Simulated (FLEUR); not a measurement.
**CeTe: parallel and opposed starts**

Does CeTe prefer parallel or opposed moments?

Main program and level: FLEUR MaX-R8.1; PBE with U = 6 eV on Ce f; all-electron FLAPW, Dirac cores, scalar-relativistic bands.

### Step 1. Set-up

Symmetry: Fm-3m, No. 225, cubic system. Conventional cell: a = 6.346 Å, b = 6.346 Å, c = 6.346 Å, α = 90.00°, β = 90.00°, γ = 90.00°. Ce has 6 Te at 3.17 Å nearest. Nearest to Te lie 6 Ce at 3.17 Å. Farther neighbours and most contacts between anions are not listed.

As a file:

```cif
data_structure
_symmetry_space_group_name_H-M 'Fm-3m'
_symmetry_Int_Tables_number 225
_cell_length_a 6.3460
_cell_length_b 6.3460
_cell_length_c 6.3460
_cell_angle_alpha 90.000
_cell_angle_beta 90.000
_cell_angle_gamma 90.000
_cell_volume 255.56
loop_
_atom_site_label
_atom_site_type_symbol
_atom_site_symmetry_multiplicity
_atom_site_Wyckoff_symbol
_atom_site_fract_x
_atom_site_fract_y
_atom_site_fract_z
_atom_site_occupancy
Ce1 Ce 4 a 0.00000 0.00000 0.00000 1
Te1 Te 4 b 0.50000 0.00000 0.00000 1
```

### Step 2. Start 1: ferro +

The parallel start comes first: it shows whether parallel moments hold. The U counters the self-interaction that shrinks the moments of a localised shell.

The file n_mmp_mat seeds the f occupations with whole cubic orbitals by Hund's first rule, so that the U acts from the first pass. inpgen writes inp.xml from crystal.txt; cutoffs, mixing, functional, smearing and local orbitals are then set in the file. The k list default-1 (kpts.xml, not shown) is a Γ-centred 6×6×6 mesh; where the ranks do not divide the number of points, some are split in two of half the weight.

Contents of inp.xml:

```
<?xml version="1.0" encoding="UTF-8" standalone="no"?>
<fleurInput fleurInputVersion="0.39">
   <comment>
      CeTe
   </comment>
   <calculationSetup>
      <cutoffs Kmax="3.6" Gmax="10.8" GmaxXC="10.8" numbands="0"/>
      <scfLoop itmax="130" minDistance="0.0001" maxIterBroyd="15" imix="Anderson" alpha="0.05" precondParam="0.0" spinf="2.0" sdNocoIR="T"/>
      <coreElectrons ctail="T" frcor="F" kcrel="0" coretail_lmax="0"/>
      <xcFunctional name="pbe" relativisticCorrections="F"/>
      <magnetism jspins="2"/>
      <soc l_soc="F" theta="0.0" phi="0.0" spav="F"/>
      <expertModes spex="0" secvar="F"/>
      <geometryOptimization l_f="F" forcealpha="1.0" forcemix="BFGS" epsdisp="0.00001" epsforce="0.00001"/>
      <ldaU l_linMix="F" mixParam="0.05" spinf="1.0"/>
   </calculationSetup>
   <cell>
      <bzIntegration valenceElectrons="28.0" mode="hist" fermiSmearingEnergy="0.00110248">
         <kPointListSelection listName="default-1"/>
         <xi:include xmlns:xi="http://www.w3.org/2001/XInclude" href="kpts.xml"> </xi:include>
      </bzIntegration>
      <xi:include xmlns:xi="http://www.w3.org/2001/XInclude" href="sym.xml"> </xi:include>
      <bulkLattice scale="1.0">
         <bravaisMatrix>
            <row-1>    0.0000000000000000     5.9961009933557996     5.9961009933557996</row-1>
            <row-2>    5.9961009933557996     0.0000000000000000     5.9961009933557996</row-2>
            <row-3>    5.9961009933557996     5.9961009933557996     0.0000000000000000</row-3>
         </bravaisMatrix>
      </bulkLattice>
   </cell>
   <atomSpecies>
      <species name="Cerium (Ce1.000" element="Ce" atomicNumber="58">
         <mtSphere radius="2.8" gridPoints="925" logIncrement="0.014"/>
         <atomicCutoffs lmax="10" lnonsphr="8"/>
         <electronConfig flipSpins="F">
            <coreConfig>(1s1/2) (2s1/2) (2p1/2) (2p3/2) (3s1/2) (3p1/2) (3p3/2) (4s1/2) (3d3/2) (3d5/2) (4p1/2) (4p3/2) (4d3/2) (4d5/2)</coreConfig>
            <valenceConfig>(5s1/2) (5p1/2) (5p3/2) (6s1/2) (5d3/2) (5d5/2) (4f5/2) (4f7/2)</valenceConfig>
            <stateOccupation state="(5d3/2)" spinUp="0.2" spinDown="0.2"/>
            <stateOccupation state="(5d5/2)" spinUp="0.3" spinDown="0.3"/>
            <stateOccupation state="(4f5/2)" spinUp="0.4285714285714" spinDown="0.0"/>
            <stateOccupation state="(4f7/2)" spinUp="0.5714285714286" spinDown="0.0"/>
         </electronConfig>
         <energyParameters s="6" p="6" d="5" f="4"/>
         <ldaU l="3" U="6.0" J="0.0" l_amf="F"/>
         <lo type="SCLO" l="0" n="5" eDeriv="0"/>
         <lo type="SCLO" l="1" n="5" eDeriv="0"/>
      </species>
      <species name="Tellurium (Te)" element="Te" atomicNumber="52">
         <mtSphere radius="2.8" gridPoints="925" logIncrement="0.014"/>
         <atomicCutoffs lmax="10" lnonsphr="8"/>
         <electronConfig flipSpins="F">
            <coreConfig>(1s1/2) (2s1/2) (2p1/2) (2p3/2) (3s1/2) (3p1/2) (3p3/2) (4s1/2) (3d3/2) (3d5/2) (4p1/2) (4p3/2)</coreConfig>
            <valenceConfig>(5s1/2) (4d3/2) (4d5/2) (5p1/2) (5p3/2)</valenceConfig>
            <stateOccupation state="(5p1/2)" spinUp="0.666667" spinDown="0.666667"/>
            <stateOccupation state="(5p3/2)" spinUp="1.333333" spinDown="1.333333"/>
         </electronConfig>
         <energyParameters s="5" p="5" d="5" f="4"/>
         <lo type="SCLO" l="2" n="4" eDeriv="0"/>
      </species>
   </atomSpecies>
   <atomGroups>
      <atomGroup species="Cerium (Ce1.000">
         <relPos label="                   1">.0000000000 .0000000000 .0000000000</relPos>
         <force calculate="T" relaxXYZ="TTT"/>
      </atomGroup>
      <atomGroup species="Tellurium (Te)">
         <relPos label="                   2">1.000/2.000 1.000/2.000 1.000/2.000</relPos>
         <force calculate="T" relaxXYZ="TTT"/>
      </atomGroup>
   </atomGroups>
   <output dos="F" band="F" slice="F">
      <bandDOS minEnergy="-.5*Htr" maxEnergy="0.5*Htr" sigma="0.015" storeEVData="T"/>
      <plotting iplot="0" polar="F">
         <plot TwoD="T" vec1="  1.0  0.0  0.0" vec2="  0.0  1.0  0.0" vec3="  0.0  0.0  1.0" zero="  0.0  0.0  0.0" file="plot"/>
      </plotting>
      <moessbauerParams electricFieldGradient="F" isomerShift="F" coreHyperfine="F" valenceHyperfine="F"/>
   </output>
</fleurInput>
```

Contents of crystal.txt:

```
CeTe
&input film=F cartesian=F /
0.00000000000  3.17300000000  3.17300000000
3.17300000000  0.00000000000  3.17300000000
3.17300000000  3.17300000000  0.00000000000
1.8897261246
1.0 1.0 1.0

2
58 0.00000000000  0.00000000000  0.00000000000 : 1.000
52 0.50000000000  0.50000000000  0.50000000000

&kpt div1=6 div2=6 div3=6 gamma=T /
```

Launch:

```sh
> OMP_NUM_THREADS=1 inpgen -f crystal.txt > inpgen.log  # inp.xml is then edited as shown
> OMP_NUM_THREADS=1 mpirun -n 4 fleur_MPI > fleur.log
```

What it wrote:

```text
Welcome to FLEUR        (www.flapw.de)
      MaX-Release 8.1          (www.max-centre.eu)

 ========== k-point set info ==========
 Selected k-point list: default-1
 k-point list type: mesh
 6 x 6 x 6
 Number of k points: 16

 ------------Calculation Setup---------------------------
 Number of MPI-tasks      :            4
 Number of PE/node        :            4
 Number of OMP-threads    :            1
 k-points in parallel     :            4
 pe's per k-point         :            1
 No of k-point loops      :            4
 Eigenvalue solver        :       lapack
 Number of basis functions:          367
 Approximate size of matrices (H+S) per k-point:         0.002 GB
 --------------------------------------------------------
 Iteration:     1   Distance:      16.12173833 me/bohr^3
 Iteration:     2   Distance:      15.31429608 me/bohr^3
 Iteration:     3   Distance:       0.77813144 me/bohr^3
 Iteration:     4   Distance:       0.38517119 me/bohr^3
 Iteration:     5   Distance:       0.31429932 me/bohr^3
 Iteration:     6   Distance:       0.06969683 me/bohr^3
 Iteration:     7   Distance:       0.06327943 me/bohr^3
 Iteration:     8   Distance:       0.02081226 me/bohr^3
 Iteration:     9   Distance:       0.00472255 me/bohr^3
 Iteration:    10   Distance:       0.00404252 me/bohr^3
 Iteration:    11   Distance:       0.00114302 me/bohr^3
 Iteration:    12   Distance:       0.00039945 me/bohr^3
 Iteration:    13   Distance:       0.00024567 me/bohr^3
 Iteration:    14   Distance:       0.00004767 me/bohr^3

 ********************************************************************
 Run finished successfully
 Stop message:
   all done
 ********************************************************************

--- out.xml (last complete iteration) ---
<iteration numberForCurrentRun="   14" overallNumber="   14">
         [... left out ...]
         <bandgap value="0.0000000000" units="eV"/>
         <sumValenceSingleParticleEnergies value="-12.3084476202" units="Htr"/>
         <FermiEnergy value="0.3603479150" units="Htr"/>
         <valenceDensity>
            <mtCharges spin="1">
               <mtCharge atomType="1" total="5.3429749" s="1.0246360" p="2.8639535" d="0.4279838" f="1.0241526"/>
               <mtCharge atomType="2" total="7.3712522" s="0.8104908" p="1.5123432" d="5.0399503" f="0.0065530"/>
            </mtCharges>
            <mtCharges spin="2">
               <mtCharge atomType="1" total="4.3218875" s="1.0232319" p="2.8590672" d="0.3974175" f="0.0398249"/>
               <mtCharge atomType="2" total="7.3818247" s="0.8110996" p="1.5241598" d="5.0383529" f="0.0064110"/>
            </mtCharges>
            <spinDependentCharge spin="1" total="14.5247774" interstitial="1.8105504" mtSpheres="12.7142270"/>
            <spinDependentCharge spin="2" total="13.4752226" interstitial="1.7715104" mtSpheres="11.7037122"/>
            <totalCharge value="28.0000000000"/>
         </valenceDensity>
         [... left out ...]
         <allElectronCharges>
            <spinDependentCharge spin="1" total="55.5247774" interstitial="1.8106829" mtSpheres="53.7140945"/>
            <spinDependentCharge spin="2" total="54.4752226" interstitial="1.7716446" mtSpheres="52.7035781"/>
            <totalCharge value="109.9999999771"/>
         </allElectronCharges>
         <magneticMomentsInMTSpheres units="muBohr">
            <globalMagMoment atomType="1" vec="0.00000   0.00000   1.02109"/>
            <localMagMoment atomType="1" vec="0.00000   0.00000   1.02109"/>
            <globalMagMoment atomType="2" vec="0.00000   0.00000  -0.01057"/>
            <localMagMoment atomType="2" vec="0.00000   0.00000  -0.01057"/>
         </magneticMomentsInMTSpheres>
         <moessbauerParams unitsHFF="kG" unitsIS="e/bohr^3" unitsEFG="Htr/bohr^2">
         </moessbauerParams>
         <totalEnergy value="   -15662.3617114947" units="Htr">
            <sumOfEigenvalues value="    -9593.1250782127">
               <coreElectrons value="-9580.8166305925"/>
               <valenceElectrons value="-12.3084476202"/>
            </sumOfEigenvalues>
            <densityCoulombPotentialIntegral value="-25788.1508493093"/>
            <densityEffectivePotentialIntegral value="-26292.9529302822"/>
            <chargeDenXCDenIntegral value="-386.5929143036"/>
            <FockExchangeEnergyValence value="0.0000000000"/>
            <FockExchangeEnergyCore value="0.0000000000"/>
            <atomTypeDependentContributions atomType="1">
               <electronNucleiInteractionDifferentMTs value="10781.7393566889"/>
               <MadelungTerm value="-30.9980206197"/>
            </atomTypeDependentContributions>
            <atomTypeDependentContributions atomType="2">
               <electronNucleiInteractionDifferentMTs value="8248.9049521953"/>
               <MadelungTerm value="-19.9846223012"/>
            </atomTypeDependentContributions>
            <dftUCorrection value="-0.1057271992"/>
            <tkbTimesEntropy value="0.0000795222"/>
            <freeEnergy value="-15662.3617910168"/>
            <extrapolationTo0K value="-15662.3617512557"/>
         </totalEnergy>
         <ldaUDensityMatrix>
            <densityMatrixFor spin="1" atomType="1" uIndex="1" l="3" U="6.00000000" J="0.00000000">
               (+0.00844,+0.00000) (+0.00000,+0.00000) (+0.00000,+0.00000) (+0.00000,+0.00000) (+0.00349,+0.00000) (+0.00000,+0.00000) (+0.00000,+0.00000)
               (+0.00000,+0.00000) (+0.49143,+0.00000) (+0.00000,+0.00000) (+0.00000,+0.00000) (+0.00000,+0.00000) (-0.48749,+0.00000) (+0.00000,+0.00000)
               (+0.00000,+0.00000) (+0.00000,+0.00000) (+0.00664,+0.00000) (+0.00000,+0.00000) (+0.00000,+0.00000) (+0.00000,+0.00000) (+0.00349,+0.00000)
               (+0.00000,+0.00000) (+0.00000,+0.00000) (+0.00000,+0.00000) (+0.01115,+0.00000) (+0.00000,+0.00000) (+0.00000,+0.00000) (+0.00000,+0.00000)
               (+0.00349,+0.00000) (+0.00000,+0.00000) (+0.00000,+0.00000) (+0.00000,+0.00000) (+0.00664,+0.00000) (+0.00000,+0.00000) (+0.00000,+0.00000)
               (+0.00000,+0.00000) (-0.48749,+0.00000) (+0.00000,+0.00000) (+0.00000,+0.00000) (+0.00000,+0.00000) (+0.49143,+0.00000) (+0.00000,+0.00000)
               (+0.00000,+0.00000) (+0.00000,+0.00000) (+0.00349,+0.00000) (+0.00000,+0.00000) (+0.00000,+0.00000) (+0.00000,+0.00000) (+0.00844,+0.00000)
            </densityMatrixFor>
            <densityMatrixFor spin="2" atomType="1" uIndex="1" l="3" U="6.00000000" J="0.00000000">
               (+0.00710,+0.00000) (+0.00000,+0.00000) (+0.00000,+0.00000) (+0.00000,+0.00000) (+0.00264,+0.00000) (+0.00000,+0.00000) (+0.00000,+0.00000)
               (+0.00000,+0.00000) (+0.00249,+0.00000) (+0.00000,+0.00000) (+0.00000,+0.00000) (+0.00000,+0.00000) (+0.00121,+0.00000) (+0.00000,+0.00000)
               (+0.00000,+0.00000) (+0.00000,+0.00000) (+0.00574,+0.00000) (+0.00000,+0.00000) (+0.00000,+0.00000) (+0.00000,+0.00000) (+0.00264,+0.00000)
               (+0.00000,+0.00000) (+0.00000,+0.00000) (+0.00000,+0.00000) (+0.00915,+0.00000) (+0.00000,+0.00000) (+0.00000,+0.00000) (+0.00000,+0.00000)
               (+0.00264,+0.00000) (+0.00000,+0.00000) (+0.00000,+0.00000) (+0.00000,+0.00000) (+0.00574,+0.00000) (+0.00000,+0.00000) (+0.00000,+0.00000)
               (+0.00000,+0.00000) (+0.00121,+0.00000) (+0.00000,+0.00000) (+0.00000,+0.00000) (+0.00000,+0.00000) (+0.00249,+0.00000) (+0.00000,+0.00000)
               (+0.00000,+0.00000) (+0.00000,+0.00000) (+0.00264,+0.00000) (+0.00000,+0.00000) (+0.00000,+0.00000) (+0.00000,+0.00000) (+0.00710,+0.00000)
            </densityMatrixFor>
         </ldaUDensityMatrix>
         <ldaUDensityMatrixConvergence>
            <distance spin="1" distance="0.000001"/>
            <distance spin="2" distance="0.000000"/>
         </ldaUDensityMatrixConvergence>
         <densityConvergence units="me/bohr^3">
            <chargeDensity spin="1" distance="0.0000288683"/>
            <chargeDensity spin="2" distance="0.0000372852"/>
            <overallChargeDensity distance="0.0000476723"/>
            <spinDensity distance="0.0000466315"/>
         </densityConvergence>
      </iteration>
```

The job ended after 12 s (4 MPI ranks of Intel Xeon Platinum 8488C (Sapphire Rapids), shared host; peak memory 0.27 GiB).

Numbers from this step:

| Quantity | Value |
| --- | --- |
| free energy | -426194.5762 eV |
| program's band gap on this mesh (in a metal only a level spacing) | 0 eV |
| magnetization | 1.050 μB |
| final state | ferromagnetic |
| largest moment | 1.021 μB |

After 14 cycles the largest moment stands at 1.02 μB.

[end of part 1 of 3]

[Logs and program files are shortened in this print: banners, set-up blocks, solver, clock and traceback lines can be left out without a mark of their own.]

[Logs are printed without paths, hosts, clocks, repeated set-up lines and the standing remarks that a program may print on its own settings, such as how far it seeks lower states.]

[Hosts, paths, dates, database ids (printed as entryN), source tags and the programs' standing remarks are cut or masked in the printed files.]

[Where a cell is said to come from a database of computed structures, the database is the Materials Project.]
